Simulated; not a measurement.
Records of electronic-structure calculations.

**How settings change the result for bare LaP nanowire along [001] (32 atoms)**

The cell holds 32 atoms: 16 La and 16 P. Cell: a = 15.012 Å, b = 15.012 Å, c = 24.100 Å, α = 90.0°, β = 90.0°, γ = 90.0°. It derives from LaP (rock-salt). square section of size parameter 3.53 A cut from rock-salt LaP (a = 6.025 A) along [001], 4 periods, 12 A of vacuum; not relaxed, displaced by a Gaussian of 0.02 A. Vacuum lies along a and b. The structure's axis is c.

```
method                                           : Kohn-Sham DFT, PBE, PAW (set soft_2), plane waves (and 5 further levels or steps)
program                                          : unnamed code
settings of one run                              : cutoff 420 eV, 1×1×1 k-mesh, Fermi-Dirac occupations, smearing width 0.025 eV
cost                                             : 11 runs, 4.7 min in all on 8 threads of AMD EPYC 9R45, shared host (the runs of this entry)
notes                                            : One k-point samples the zone, so gaps and level spacings can miss the band edges. The program’s warnings: xc potential rough in thin density. At 32 atoms the run with support functions medium takes roughly 6.7 times the time of plane waves (whose run also made extra analyses, so the like-for-like ratio is larger), in 21 SCF cycles against 9. The geometry was built by rule, was displaced at random and isn’t relaxed at this level: its force components are 0.63 eV/Å r.m.s. Beside vacuum, support functions can miss their usual error bounds without a warning. [rest of the remark cut]
free energy per atom                             : -3503.6762 eV/atom
r.m.s. force component                           : 0.6323 eV/Å
spacing of highest filled and lowest empty level : 0.9692 eV
wall time of the 11 DFT runs                     : 4.7 min
```

Tightening the reference moves its forces by 0.0064 % with a cutoff of 500 eV and 0.36 % with the k-mesh 1×1×2, within the tolerance. Of the other numerical variants, support functions medium (0.011 %) and cutoff 350 eV (0.016 %) stay within 1 % of the reference. Among the changes of functional, dispersion, potentials or spin set against this reference, functional LDA moves the forces most, by 184 meV/Å r.m.s. (29 %).

[Logs are printed without paths, hosts, clocks, repeated set-up lines and the standing remarks that a program may print on its own settings, such as how far it seeks lower states.]

[Hosts, paths, dates, database ids (printed as entryN), source tags and the programs' standing remarks are cut or masked in the printed files.]
